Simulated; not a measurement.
# SnS (F-43m): relaxing the cell for a phonon run

Aim: bring SnS (F-43m) to small forces and stress, as phonons need.

Main program and level: unnamed code; DFT PBEsol, scalar-relativistic, plane waves, PAW; PAW set soft_1.

## 1. Starting point

It takes space group F-43m (No. 216, cubic). Conventional cell: a = 6.530 Å, b = 6.530 Å, c = 6.530 Å, α = 90.00°, β = 90.00°, γ = 90.00°. Nearest to Sn lie 4 S at 2.83 Å. S has 4 Sn at 2.83 Å nearest. Farther neighbours and most contacts between anions are not listed.

Coordinates:

```cif
data_structure
_symmetry_space_group_name_H-M 'F-43m'
_symmetry_Int_Tables_number 216
_cell_length_a 6.5303
_cell_length_b 6.5303
_cell_length_c 6.5303
_cell_angle_alpha 90.000
_cell_angle_beta 90.000
_cell_angle_gamma 90.000
_cell_volume 278.48
loop_
_atom_site_label
_atom_site_type_symbol
_atom_site_symmetry_multiplicity
_atom_site_Wyckoff_symbol
_atom_site_fract_x
_atom_site_fract_y
_atom_site_fract_z
_atom_site_occupancy
Sn1 Sn 4 a 0.00000 0.00000 0.00000 1
S1 S 4 c 0.25000 0.25000 0.25000 1
```

## 2. Probe on a coarse mesh

First a cheap look: the gap decides the mesh and the occupations, the pressure tells how far the cell has to move.

File input.yaml:

```yaml
crystal:
  lattice:
    - [0.0, 3.265142, 3.265142]
    - [3.265142, 0.0, 3.265142]
    - [3.265142, 3.265142, 0.0]
  atoms:
    - { symbol: Sn, position: [0.0, 0.0, 0.0] }
    - { symbol: S, position: [0.75, 0.75, 0.75] }
kpoints:
  mp_grid: { grid: [6, 6, 6] }
hamiltonian:
  xc: pbesol
  pseudopotentials: { kind: paw, paw: { folder: soft_1 }, xc_functional: pbe }
scf:
  occupations: { method: gaussian, width: 0.1 }
output:
  forces: true
  stress: true
  eigenvalues: true
```

The run is started by

```console
> dft run input.yaml --threads 4 --pin off --max-ram 10240MiB --backend cpu --events-out ev --progress --plain --runs-dir out
```

Numbers of over 12 decimals in the logs are rounded to 6 here.

Output:

```text
Engine: dft, x86_64-unknown-linux-gnu
Pseudopotentials: kind: paw
Pseudopotential: Sn, paw, valence charge 14, recommended cutoff 420 eV (normal), soft_1/Sn.paw
Pseudopotential: S, paw, valence charge 6, recommended cutoff 420 eV (normal), soft_1/S.paw
Functional definition: PBEsol
  exchange = pbesol_x
  correlation = pbesol_c
Crystal: 2 atoms, lattice volume = 69.620 Å³
[...]
P = ⅓ Tr σ = -1.7821 GPa (-17.821 kbar)
--- Band table (eV; the first three rows and the last of 16) ---
  k-point 0: bands = [... 6 lower, -0.2938, 2.3577, 2.3577, 2.3577, 6.5023, 6.5023, 6.5023, 9.9939]
  k-point 1: bands = [... 6 lower, -0.9244, 2.2191, 2.2191, 2.6536, 6.4489, 6.7470, 6.7470, 10.9558]
  k-point 2: bands = [... 6 lower, -1.9099, 1.9816, 1.9816, 2.7317, 7.0963, 7.0963, 7.1685, 11.3664]
  k-point 15: bands = [... 6 lower, -2.5901, 0.9710, 1.0289, 4.5919, 5.7717, 7.8026, 9.0298, 10.0197]
[key lines of the parts left out:]
SCF converged after 7 iterations
Free energy (F): -6834.945123 eV
Fermi energy:    4.734112 eV
```

Elapsed: 1 s, on 4 threads of AMD EPYC 9B45 (Zen 5), shared host; peak memory 0.38 GiB; 1.5 s of CPU time.

Numbers from this step:

```
pressure           : -1.782 GPa
volume per atom    : 34.81 Å³
gap on the k-mesh  : 0.2375 eV
direct gap on mesh : 0.6772 eV
```

The coarse mesh shows a gap of 0.24 eV and a pressure of -1.8 GPa.

## 3. Relaxation, k-mesh 10×10×10, smearing width 0.01 eV

Harmonic phonons are second derivatives at a point where the forces vanish, and they are wanted at zero stress, so atoms and cell are relaxed first.

input.yaml, the sections that differ from step 2:

```yaml
kpoints:
  mp_grid: { grid: [10, 10, 10] }
scf:
  occupations: { method: gaussian, width: 0.01 }
relax:
  adjacent_minimum: "off"
  f_tol: 0.005
  max_steps: 80
  cell: { stress_tol: 0.05 }
# crystal, hamiltonian, output: as in step 2
```

Output:

```text
[...]
Crystal: 2 atoms, lattice volume = 69.620 Å³
Basis set: ecut = 420 eV, 1363 PW (Γ), exchange–correlation on 64×64×64 points (8 copies of the dense FFT grid, shifted against one another)
Bands: 14, of which v1, the nominal top of the filled ones, is band 10 counted from 1 (9 counted from 0)
Symmetry: 24 space group operations
[...]
k-points: 47 of 1000 (time reversal used)
[...]
SCF iter   1: F=—  HF=-6835.061425 eV  |F-HF|=—  |Δ(HF+E_count)|=         —  Δρ=1.82e-2  dr2=4.85e-1  ethr=3.10e-3  ⟨swp⟩=6.9  Hψ=4447  notcnv=0
[...]
SCF iter   7: F=-6834.944996 eV  HF=-6834.944996 eV  |F-HF|=4.45e-9  |Δ(HF+E_count)|=   1.57e-7  Δρ=2.90e-6  dr2=6.04e-9  ethr=5.00e-10  ⟨swp⟩=7.2  Hψ=3501  notcnv=0
SCF 1 converged in 7 iterations: F = -6834.944996 eV  dr2 = 6.04e-9
[...]
relax step   1: F+E_penalty+E_count = -6834.94499617 eV  Δ(F+E_penalty+E_count) = +0.000e0 eV  max|allowed force component| = 8.512e-16 eV/Å  Δτ_max = 0.0000 Å  P = -1.765 GPa  Ω = 69.620 Å³  (7 SCF iters, dr2 threshold 1.00e-7 eV, accepted)
Crystal: 2 atoms, lattice volume = 65.317 Å³
Basis set: ecut = 420 eV, 1243 PW (Γ), exchange–correlation on 64×64×64 points (8 copies of the dense FFT grid, shifted against one another)
[...]
iter 1 solved again at ethr=1.13e-5 eV; its pass at ethr=3.10e-3 eV (dr2=2.26e-3 eV) is discarded
[...]
SCF iter   5: F=-6834.963858 eV  HF=-6834.963858 eV  |F-HF|=1.27e-8  |Δ(HF+E_count)|=   1.50e-6  Δρ=8.76e-6  dr2=4.35e-8  ethr=1.00e-9  ⟨swp⟩=5.1  Hψ=3911  notcnv=0
SCF 2 converged in 5 iterations: F = -6834.963858 eV  dr2 = 4.35e-8
relax step   2: F+E_penalty+E_count = -6834.96385807 eV  Δ(F+E_penalty+E_count) = -1.886e-2 eV  max|allowed force component| = 8.327e-16 eV/Å  Δτ_max = 0.0000 Å  P = +0.479 GPa  Ω = 65.317 Å³  energy of the carried Pulay correction = +2.482e-4 eV  (5 SCF iters, dr2 threshold 2.00e-7 eV, accepted)
Crystal: 2 atoms, lattice volume = 66.190 Å³
Basis set: ecut = 420 eV, 1291 PW (Γ), exchange–correlation on 64×64×64 points (8 copies of the dense FFT grid, shifted against one another)
[...]
SCF iter   4: F=-6834.964988 eV  HF=-6834.964988 eV  |F-HF|=4.31e-8  |Δ(HF+E_count)|=   3.83e-7  Δρ=1.00e-5  dr2=4.17e-8  ethr=1.00e-9  ⟨swp⟩=8.0  Hψ=3683  notcnv=0
SCF 3 converged in 4 iterations: F = -6834.964988 eV  dr2 = 4.17e-8
relax step   3: F+E_penalty+E_count = -6834.96498770 eV  Δ(F+E_penalty+E_count) = -1.130e-3 eV  max|allowed force component| = 9.067e-16 eV/Å  Δτ_max = 0.0000 Å  P = -0.043 GPa  Ω = 66.190 Å³  energy of the carried Pulay correction = +1.965e-4 eV  (4 SCF iters, dr2 threshold 2.00e-7 eV, accepted)
[...]
SCF iter   4: F=-6834.964808 eV  HF=-6834.964808 eV  |F-HF|=3.64e-12  |Δ(HF+E_count)|=   1.65e-9  Δρ=1.64e-7  dr2=1.13e-11  ethr=1.00e-12  ⟨swp⟩=6.6  Hψ=3835  notcnv=0
SCF 4 converged in 4 iterations: F = -6834.964808 eV  dr2 = 1.13e-11
relax step   4: F+E_penalty+E_count = -6834.96480793 eV  Δ(F+E_penalty+E_count) = +1.798e-4 eV  max|allowed force component| = 6.846e-16 eV/Å  Δτ_max = 0.0000 Å  P = -0.044 GPa  Ω = 66.190 Å³  stress off target by 4.38e-2 GPa  SCF on the basis re-selected at this cell (its energy is not comparable with the rows above)  (4 SCF iters)
basis re-selected at this cell: Δ(F+E_penalty+E_count) = +1.798e-4 eV, ΔP = -0.001 GPa vs the last step (what re-selecting the basis moved, of the pressure what is left beyond the Pulay correction that the steps carried, after the strain that the cell walked since its last selection, with what the two solves' SCF thresholds leave and, on support functions, any second-order correction that the steps lacked; it is no m [...]
SCF converged after 4 iterations
Free energy (F): -6834.964808 eV
[...]
Internal energy: -6834.964754 eV  (E = F + TS)
E sigma→0 (E₀):  -6834.964781 eV
Entropy (-TS):   -0.000054 eV (-0.027 meV/atom)
Fermi energy:    5.292283 eV
[...]
--- Stress (GPa, compression-positive) ---
       -0.043843      -0.000000      -0.000000
       -0.000000      -0.043843      -0.000000
       -0.000000       0.000000      -0.043843
  P = ⅓ Tr σ = -0.0438 GPa (-0.438 kbar)
--- Band table (eV; the first three rows and the last of 47) ---
  k-point 0: bands = [... 6 lower, 0.3716, 2.7339, 2.7339, 2.7339, 7.0292, 7.0292, 7.0292, 10.6134]
  k-point 1: bands = [... 6 lower, 0.0514, 2.6753, 2.6753, 2.9270, 6.9611, 7.1342, 7.1342, 11.0561]
  k-point 2: bands = [... 6 lower, -0.6192, 2.5340, 2.5340, 3.1870, 7.0540, 7.3756, 7.3756, 11.8329]
  k-point 46: bands = [... 6 lower, -2.2226, 1.2058, 1.2784, 5.2875, 6.6458, 7.9669, 9.6372, 10.5649]
--- Relaxed structure (3 steps of the walk, 3 accepted, 1 SCFs on fresh bases) ---
  F+E_penalty+E_count = -6834.96480793 eV   max|allowed force component| = 6.846e-16 eV/Å   (the final SCF, on the basis selected at the relaxed cell)
  cell:  # Å, volume = 66.1902 Å³
    - [0, 3.210612, 3.210612]
    - [3.210612, 0, 3.210612]
    - [3.210612, 3.210612, 0]
  atoms:
    - { symbol: Sn, position: [0, 0, 0] }
    - { symbol: S, position: [0.75, 0.75, 0.75] }
```

Wall time 1.9 s (4 threads); peak memory 0.47 GiB.

Relaxation path:

| step | energy less that of the first step (eV) | largest force component (eV/Å) | pressure (GPa) | volume (Å³) |
| --- | --- | --- | --- | --- |
| 1 | 0.0000 | 0.0000 | -1.76 | 69.62 |
| 2 | -0.0189 | 0.0000 | 0.48 | 65.32 |
| 3 | -0.0200 | 0.0000 | -0.04 | 66.19 |
| 4* | -0.0198 | 0.0000 | -0.04 | 66.19 |

Relaxation steps marked * repeat the geometry before them on a plane-wave basis chosen anew for their cell, so energy and pressure can jump there.

Forces are held to the 24 operations that the run works with; a distortion that breaks them can't arise in this run.

| conventional cell, symmetrised | before | after | change |
| --- | --- | --- | --- |
| a (Å) | 6.530 | 6.421 | -1.7 % |
| b (Å) | 6.530 | 6.421 | -1.7 % |
| c (Å) | 6.530 | 6.421 | -1.7 % |
| volume (Å³/atom) | 34.81 | 33.10 | -4.9 % |

The relaxed structure:

```cif
data_structure
_symmetry_space_group_name_H-M 'P 1'
_symmetry_Int_Tables_number 1
_cell_length_a 4.5405
_cell_length_b 4.5405
_cell_length_c 4.5405
_cell_angle_alpha 60.000
_cell_angle_beta 60.000
_cell_angle_gamma 60.000
_cell_volume 66.19
loop_
_atom_site_label
_atom_site_type_symbol
_atom_site_fract_x
_atom_site_fract_y
_atom_site_fract_z
_atom_site_occupancy
Sn1 Sn 0.00000 0.00000 0.00000 1
S2 S 0.75000 0.75000 0.75000 1
```

Numbers from this step:

```yaml
pressure: -0.04384 GPa
volume_per_atom: 33.10 Å³
gap_on_the_k_mesh: 0 eV
```

In this step the volume went from 34.81 to 33.10 Å³/atom.

## 4. Bringing the structure to rest, k-mesh 12×12×12, smearing width 0.1 eV

The relaxation is repeated from its end, on the mesh and smearing that suit the cell and gap now reached.

input.yaml, the sections that differ from step 3:

```yaml
crystal:
  lattice:
    - [0.0, 3.2106124537, 3.2106124537]
    - [3.2106124537, 0.0, 3.2106124537]
    - [3.2106124537, 3.2106124537, 0.0]
  atoms:
    - { symbol: Sn, position: [0.0, 0.0, 0.0] }
    - { symbol: S, position: [0.75, 0.75, 0.75] }
kpoints:
  mp_grid: { grid: [12, 12, 12] }
scf:
  occupations: { method: gaussian, width: 0.1 }
# hamiltonian, output, relax: as in step 3
```

Output:

```text
[...]
Crystal: 2 atoms, lattice volume = 66.190 Å³
Basis set: ecut = 420 eV, 1291 PW (Γ), exchange–correlation on 64×64×64 points (8 copies of the dense FFT grid, shifted against one another)
Bands: 14, of which v1, the nominal top of the filled ones, is band 10 counted from 1 (9 counted from 0)
[... 1 set-up line as in the run before ...]
[...]
k-points: 72 of 1728 (time reversal used)
[...]
k-point 71: bands = [... 6 lower, -2.2032, 1.1882, 1.2681, 5.3772, 7.3031, 7.3088, 9.6212, 10.5798]
--- Relaxed structure (2 steps of the walk, 2 accepted, 1 SCFs on fresh bases) ---
[...]
cell:  # Å, volume = 66.0510 Å³
    - [0, 3.208360, 3.208360]
    - [3.208360, 0, 3.208360]
    - [3.208360, 3.208360, 0]
  atoms:
    - { symbol: Sn, position: [0, 0, 0] }
    - { symbol: S, position: [0.750000, 0.750000, 0.750000] }
[key lines of the parts left out:]
SCF converged after 5 iterations
Free energy (F): -6834.965506 eV
Fermi energy:    5.340832 eV
P = ⅓ Tr σ = 0.0177 GPa (0.177 kbar)
```

Run time: 1.8 s. Hardware: 4 threads; peak memory 0.5 GiB; 6.5 s of CPU time.

Little changed from the start: no atom moved by 0.005 Å and no cell edge by 0.1 %.

Numbers from this step:

```yaml
pressure: 0.01766 GPa
volume_per_atom: 33.03 Å³
```

In this step the volume went from 33.10 to 33.03 Å³/atom.

## 5. Relaxing to small forces for the phonons

Phonons need a cell at rest on their own settings, so the relaxation is repeated with tight tolerances on forces and stress, using the mesh and the filling of the phonon run that follows.

input.yaml, the sections that differ from step 4:

```yaml
crystal:
  lattice:
    - [0.0, 3.2083603627, 3.2083603627]
    - [3.2083603627, 0.0, 3.2083603627]
    - [3.2083603627, 3.2083603627, 0.0]
  atoms:
    - { symbol: Sn, position: [0.0, 0.0, 0.0] }
    - { symbol: S, position: [0.75, 0.75, 0.75] }
scf:
  occupations: { method: methfessel_paxton, width: 0.2 }
relax:
  adjacent_minimum: "off"
  f_tol: 0.001
  max_steps: 60
  cell: { stress_tol: 0.01 }
# kpoints, hamiltonian, output: as in step 4
```

Output:

```text
[...]
Crystal: 2 atoms, lattice volume = 66.051 Å³
Basis set: ecut = 420 eV, 1243 PW (Γ), exchange–correlation on 64×64×64 points (8 copies of the dense FFT grid, shifted against one another)
Bands: 14, of which v1, the nominal top of the filled ones, is band 10 counted from 1 (9 counted from 0)
[... 1 set-up line as in the run before ...]
[...]
k-points: 72 of 1728 (time reversal used)
[...]
k-point 71: bands = [... 6 lower, -2.2092, 1.1841, 1.2639, 5.3672, 7.2954, 7.2981, 9.6106, 10.5697]
--- Relaxed structure (2 steps of the walk, 2 accepted, 1 SCFs on fresh bases) ---
[...]
cell:  # Å, volume = 66.1092 Å³
    - [0, 3.209302, 3.209302]
    - [3.209302, 0, 3.209302]
    - [3.209302, 3.209302, 0]
  atoms:
    - { symbol: Sn, position: [0, 0, 0] }
    - { symbol: S, position: [0.750000, 0.750000, 0.750000] }
[key lines of the parts left out:]
SCF converged after 7 iterations
Free energy (F): -6834.964261 eV
Fermi energy:    5.331991 eV
P = ⅓ Tr σ = -0.0074 GPa (-0.074 kbar)
```

Elapsed: 1.9 s, on 4 threads; peak memory 0.5 GiB; 6.8 s of CPU time.

Little changed from the start: no atom moved by 0.005 Å and no cell edge by 0.1 %.

This step gave:

```
pressure        : -0.007446 GPa
volume per atom : 33.05 Å³
```

The forces vanish by symmetry and the pressure is -0.007 GPa, within the tolerances set. The cell now holds 33.05 Å³/atom.

## 6. Results

* space group after relaxation (within 0.01 Å): F-43m
* lattice constant a: 6.419 Å
* lattice constant b: 6.419 Å
* lattice constant c: 6.419 Å
* volume per atom: 33.1 Å³

**Reading.** The forces vanish by symmetry and the pressure is -0.007 GPa, within the tolerances set. The cell now holds 33.05 Å³/atom. The relaxation keeps the symmetry of its start, so it says nothing on stability against lower symmetry. Spin-orbit coupling is left out, which can matter for the heavy elements here. The PAW files were made for PBE and serve the other functionals too.

[Logs are printed without paths, hosts, clocks, repeated set-up lines and the standing remarks that a program may print on its own settings, such as how far it seeks lower states.]

[Hosts, paths, dates, database ids (printed as entryN), source tags and the programs' standing remarks are cut or masked in the printed files.]
